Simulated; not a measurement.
# V (Im-3m, 1 atom in the cell): the cell at rest

Wanted: the relaxed cell of V (Im-3m, 1 atom in the cell).

Method: DFT PBE, scalar-relativistic, plane waves, PAW.

### 1. The starting structure

Symmetry: Im-3m, No. 229, cubic system. The conventional cell has a = 3.029 Å, b = 3.029 Å, c = 3.029 Å, α = 90.00°, β = 90.00°, γ = 90.00°. Nearest to V lie 8 V at 2.62 Å.

### 2. A coarse first look

A quick single point on a coarse mesh tells whether the cell has a gap and how far it is from rest, which sets the k mesh and smearing that follow.

input.yaml

```yaml
crystal:
  lattice:
    - [-1.51435, 1.51435, 1.51435]
    - [1.51435, -1.51435, 1.51435]
    - [1.51435, 1.51435, -1.51435]
  atoms:
    - { symbol: V, position: [0.0, 0.0, 0.0] }
kpoints:
  mp_grid: { grid: [8, 8, 8] }
hamiltonian:
  xc: pbe
scf:
  occupations: { method: gaussian, width: 0.1 }
output:
  forces: true
  stress: true
  eigenvalues: true
```

Command:

```
dft run input.yaml --threads 4 --pin off --max-ram 7168MiB --backend cpu --events-out ev --progress --plain --runs-dir out
```

Numbers of over 12 decimals in the logs are rounded to 6 here.

The program printed:

```text
Engine: dft, aarch64-unknown-linux-gnu
Pseudopotentials: kind: paw
Pseudopotential: V, paw, valence charge 13, recommended cutoff 420 eV (normal), V.paw
Functional definition: PBE
  parameter kappa = 0.804
  parameter beta = 0.066725
  exchange = pbe_x(kappa = kappa, mu = beta*pi^2/3)
  correlation = pbe_c(beta = beta)
Crystal: 1 atoms, lattice volume = 13.891 Å³
[...]
--- Band table (eV; the first three rows and the last of 29) ---
  k-point 0: bands = [... 3 lower, -21.0838, 9.4234, 16.3857, 16.3857, 16.3857, 18.3271, 18.3271, 36.2355]
  k-point 1: bands = [... 3 lower, -21.0846, 10.0219, 16.1417, 16.3054, 16.8111, 18.0944, 18.3474, 34.9870]
  k-point 2: bands = [... 3 lower, -21.0866, 11.5285, 15.5947, 15.9587, 17.9440, 18.0127, 18.4361, 31.6714]
  k-point 28: bands = [... 3 lower, -21.6469, 13.1066, 13.1066, 19.5734, 19.5734, 19.5734, 25.8744, 25.8744]
[key lines of the parts left out:]
SCF converged after 6 iterations
Free energy (F): -2912.417620 eV
Fermi energy:    15.977516 eV
P = ⅓ Tr σ = -6.4813 GPa (-64.813 kbar)
```

It took 0.2 s on 4 threads of Arm Neoverse V2, shared host; peak memory 0.25 GiB.

This run has no spin polarisation, although V can carry a moment.

Numbers from this step:

```
pressure          : -6.481 GPa
volume per atom   : 13.89 Å³
gap on the k-mesh : 0 eV
```

The coarse mesh shows no gap and a pressure of -6.5 GPa.

### 3. Bringing the structure to rest

The cell and atoms are relaxed, since residual forces and stress would shift the frequencies.

input.yaml, the sections that differ from step 2:

```yaml
kpoints:
  mp_grid: { grid: [20, 20, 20] }
relax:
  adjacent_minimum: "off"
  f_tol: 0.005
  max_steps: 80
  cell: { stress_tol: 0.05 }
# crystal, hamiltonian, scf, output: as in step 2
```

The program printed:

```text
[...]
Crystal: 1 atoms, lattice volume = 13.891 Å³
Basis set: ecut = 420 eV, 249 PW (Γ), exchange–correlation on 36×36×36 points (8 copies of the dense FFT grid, shifted against one another)
Bands: 11, of which v1, the nominal top of the filled ones, is band 7 counted from 1 (6 counted from 0)
Symmetry: 48 space group operations
[...]
k-points: 256 of 8000
[...]
SCF iter   1: F=—  HF=-2912.408274 eV  |F-HF|=—  |Δ(HF+E_count)|=         —  Δρ=4.24e-3  dr2=7.43e-4  ethr=1.77e-3  ⟨swp⟩=4.0  Hψ=14148  notcnv=0
[...]
SCF iter   6: F=-2912.408285 eV  HF=-2912.408285 eV  |F-HF|=6.64e-11  |Δ(HF+E_count)|=   9.82e-9  Δρ=1.82e-6  dr2=1.64e-10  ethr=2.92e-10  ⟨swp⟩=2.2  Hψ=9089  notcnv=0
SCF 1 converged in 6 iterations: F = -2912.408285 eV  dr2 = 1.64e-10
[...]
relax step   1: F+E_penalty+E_count = -2912.40828511 eV  Δ(F+E_penalty+E_count) = +0.000e0 eV  max|allowed force component| = 0.000e0 eV/Å  Δτ_max = 0.0000 Å  P = -5.434 GPa  Ω = 13.891 Å³  (6 SCF iters, dr2 threshold 1.00e-7 eV, accepted)
Crystal: 1 atoms, lattice volume = 13.389 Å³
[...]
iter 1 solved again at ethr=6.83e-6 eV; its pass at ethr=3.10e-3 eV (dr2=8.88e-4 eV) is discarded
[...]
SCF iter   5: F=-2912.415853 eV  HF=-2912.415853 eV  |F-HF|=6.78e-11  |Δ(HF+E_count)|=   2.29e-7  Δρ=1.77e-6  dr2=3.55e-10  ethr=7.69e-10  ⟨swp⟩=2.6  Hψ=9027  notcnv=0
SCF 2 converged in 5 iterations: F = -2912.415853 eV  dr2 = 3.55e-10
relax step   2: F+E_penalty+E_count = -2912.41585325 eV  Δ(F+E_penalty+E_count) = -7.568e-3 eV  max|allowed force component| = 0.000e0 eV/Å  Δτ_max = 0.0000 Å  P = +0.966 GPa  Ω = 13.389 Å³  energy of the carried Pulay correction = +2.671e-4 eV  (5 SCF iters, dr2 threshold 1.00e-7 eV, accepted)
Crystal: 1 atoms, lattice volume = 13.463 Å³
[...]
SCF iter   4: F=-2912.416024 eV  HF=-2912.416024 eV  |F-HF|=1.41e-8  |Δ(HF+E_count)|=   6.44e-7  Δρ=1.46e-5  dr2=2.33e-8  ethr=7.69e-10  ⟨swp⟩=5.0  Hψ=12158  notcnv=0
SCF 3 converged in 4 iterations: F = -2912.416024 eV  dr2 = 2.33e-8
relax step   3: F+E_penalty+E_count = -2912.41602399 eV  Δ(F+E_penalty+E_count) = -1.707e-4 eV  max|allowed force component| = 0.000e0 eV/Å  Δτ_max = 0.0000 Å  P = -0.043 GPa  Ω = 13.463 Å³  energy of the carried Pulay correction = +2.275e-4 eV  (4 SCF iters, dr2 threshold 1.00e-7 eV, accepted)
[...]
SCF iter   5: F=-2912.415794 eV  HF=-2912.415794 eV  |F-HF|=4.55e-13  |Δ(HF+E_count)|=  1.74e-10  Δρ=1.37e-7  dr2=1.37e-12  ethr=1.00e-12  ⟨swp⟩=3.0  Hψ=10464  notcnv=0
SCF 4 converged in 5 iterations: F = -2912.415794 eV  dr2 = 1.37e-12
relax step   4: F+E_penalty+E_count = -2912.41579362 eV  Δ(F+E_penalty+E_count) = +2.304e-4 eV  max|allowed force component| = 0.000e0 eV/Å  Δτ_max = 0.0000 Å  P = -0.038 GPa  Ω = 13.463 Å³  stress off target by 3.77e-2 GPa  SCF on the basis re-selected at this cell (its energy is not comparable with the rows above)  (5 SCF iters)
basis re-selected at this cell: Δ(F+E_penalty+E_count) = +2.304e-4 eV, ΔP = +0.006 GPa vs the last step (what re-selecting the basis moved, of the pressure what is left beyond the Pulay correction that the steps carried, after the strain that the cell walked since its last selection, with what the two solves' SCF thresholds leave and, on support functions, any second-order correction that the steps lacked; it is no measure of the basis error at this ecutwfc). This SCF's stress stands 3.77e-2 GPa from its target on what of the cell is left free (relax.cell.stress_tol is 5.00e-2 GPa) and its largest allowed force component is 0.00e0 eV/Å (relax.f_tol is 5.00e-3 eV/Å): [rest of the remark cut]
SCF converged after 5 iterations
Free energy (F): -2912.415794 eV
[...]
Internal energy: -2912.407043 eV  (E = F + TS)
E sigma→0 (E₀):  -2912.411419 eV
Entropy (-TS):   -0.008750 eV (-8.750 meV/atom)
Fermi energy:    16.538196 eV
[...]
--- Stress (GPa, compression-positive) ---
       -0.037669       0.000000      -0.000000
       -0.000000      -0.037669      -0.000000
       -0.000000       0.000000      -0.037669
  P = ⅓ Tr σ = -0.0377 GPa (-0.377 kbar)
--- Band table (eV; the first three rows and the last of 256) ---
  k-point 0: bands = [... 3 lower, -20.4523, 9.9463, 16.9524, 16.9524, 16.9524, 18.9681, 18.9681, 37.0827]
  k-point 1: bands = [... 3 lower, -20.4525, 10.0476, 16.9090, 16.9438, 17.0249, 18.9170, 18.9709, 36.8890]
  k-point 2: bands = [... 3 lower, -20.4530, 10.3448, 16.7850, 16.9068, 17.2387, 18.7923, 18.9807, 36.3166]
  k-point 255: bands = [... 3 lower, -21.0696, 13.5404, 13.5404, 20.2726, 20.2726, 20.2726, 26.7548, 26.7548]
--- Relaxed structure (3 steps of the walk, 3 accepted, 1 SCFs on fresh bases) ---
  F+E_penalty+E_count = -2912.41579362 eV   max|allowed force component| = 0.000e0 eV/Å   (the final SCF, on the basis selected at the relaxed cell)
  cell:  # Å, volume = 13.4625 Å³
    - [-1.498611, 1.498611, 1.498611]
    - [1.498611, -1.498611, 1.498611]
    - [1.498611, 1.498611, -1.498611]
  atoms:
    - { symbol: V, position: [0.0, 0.0, 0.0] }
```

Run time: 2.4 s. Hardware: 4 threads; peak memory 0.33 GiB.

Step by step:

| step | energy less that of the first step (eV) | largest force component (eV/Å) | pressure (GPa) | volume (Å³) |
| --- | --- | --- | --- | --- |
| 1 | 0.0000 | 0.0000 | -5.43 | 13.89 |
| 2 | -0.0076 | 0.0000 | 0.97 | 13.39 |
| 3 | -0.0077 | 0.0000 | -0.04 | 13.46 |
| 4* | -0.0075 | 0.0000 | -0.04 | 13.46 |

Relaxation steps marked * repeat the geometry before them on a plane-wave basis chosen anew for their cell, so energy and pressure can jump there.

| conventional cell, symmetrised | before | after | change |
| --- | --- | --- | --- |
| a (Å) | 3.029 | 2.997 | -1.0 % |
| b (Å) | 3.029 | 2.997 | -1.0 % |
| c (Å) | 3.029 | 2.997 | -1.0 % |
| volume (Å³/atom) | 13.89 | 13.46 | -3.1 % |

The relaxed structure:

```xyz
1
Lattice="-1.4986 1.4986 1.4986 1.4986 -1.4986 1.4986 1.4986 1.4986 -1.4986" Properties=species:S:1:pos:R:3 pbc="T T T"
V     0.0000    0.0000    0.0000
```

Numbers from this step:

| Quantity | Value |
| --- | --- |
| pressure | -0.03767 GPa |
| volume per atom | 13.46 Å³ |

In this step the volume went from 13.89 to 13.46 Å³/atom.

### 4. Tight relaxation

Phonons need a cell at rest on their own settings, so the relaxation is repeated with tight tolerances on forces and stress, using the mesh and the filling of the phonon run that follows.

input.yaml, the sections that differ from step 3:

```yaml
crystal:
  lattice:
    - [-1.4986106532, 1.4986106532, 1.4986106532]
    - [1.4986106532, -1.4986106532, 1.4986106532]
    - [1.4986106532, 1.4986106532, -1.4986106532]
  atoms:
    - { symbol: V, position: [0.0, 0.0, 0.0] }
scf:
  occupations: { method: methfessel_paxton, width: 0.2 }
relax:
  adjacent_minimum: "off"
  f_tol: 0.001
  max_steps: 60
  cell: { stress_tol: 0.01 }
# kpoints, hamiltonian, output: as in step 3
```

The program printed:

```text
[...]
Crystal: 1 atoms, lattice volume = 13.463 Å³
Basis set: ecut = 420 eV, 249 PW (Γ), exchange–correlation on 36×36×36 points (8 copies of the dense FFT grid, shifted against one another)
Bands: 11, of which v1, the nominal top of the filled ones, is band 7 counted from 1 (6 counted from 0)
[... 1 set-up line as in the run before ...]
[...]
k-points: 256 of 8000
[...]
k-point 255: bands = [... 3 lower, -21.0592, 13.5483, 13.5483, 20.2853, 20.2853, 20.2853, 26.7711, 26.7711]
--- Relaxed structure (2 steps of the walk, 2 accepted, 1 SCFs on fresh bases) ---
[...]
cell:  # Å, volume = 13.4548 Å³
    - [-1.498326, 1.498326, 1.498326]
    - [1.498326, -1.498326, 1.498326]
    - [1.498326, 1.498326, -1.498326]
  atoms:
    - { symbol: V, position: [0.0, 0.0, 0.0] }
[key lines of the parts left out:]
SCF converged after 5 iterations
Free energy (F): -2912.411236 eV
Fermi energy:    16.547711 eV
P = ⅓ Tr σ = 0.0074 GPa (0.074 kbar)
```

It took 1.7 s on 4 threads; peak memory 0.33 GiB.

Little changed from the start: no atom moved by 0.005 Å and no cell edge by 0.1 %.

Numbers from this step:

```
pressure        : 0.007413 GPa
volume per atom : 13.45 Å³
```

The forces vanish by symmetry and the pressure is 0.007 GPa, within the tolerances set. The cell now holds 13.45 Å³/atom.

### 5. Summary of results

```
space group after relaxation (within 0.01 Å) : Im-3m
lattice constant a                           : 2.997 Å
lattice constant b                           : 2.997 Å
lattice constant c                           : 2.997 Å
volume per atom                              : 13.5 Å³
```

What this shows: The forces vanish by symmetry and the pressure is 0.007 GPa, within the tolerances set. The cell now holds 13.45 Å³/atom. The relaxation keeps the symmetry of its start, so it says nothing on stability against lower symmetry. The runs are without spin polarisation, although the cell has an odd electron count.

[Logs are printed without paths, hosts, clocks, repeated set-up lines and the standing remarks that a program may print on its own settings, such as how far it seeks lower states.]

[Hosts, paths, dates, database ids (printed as entryN), source tags and the programs' standing remarks are cut or masked in the printed files.]
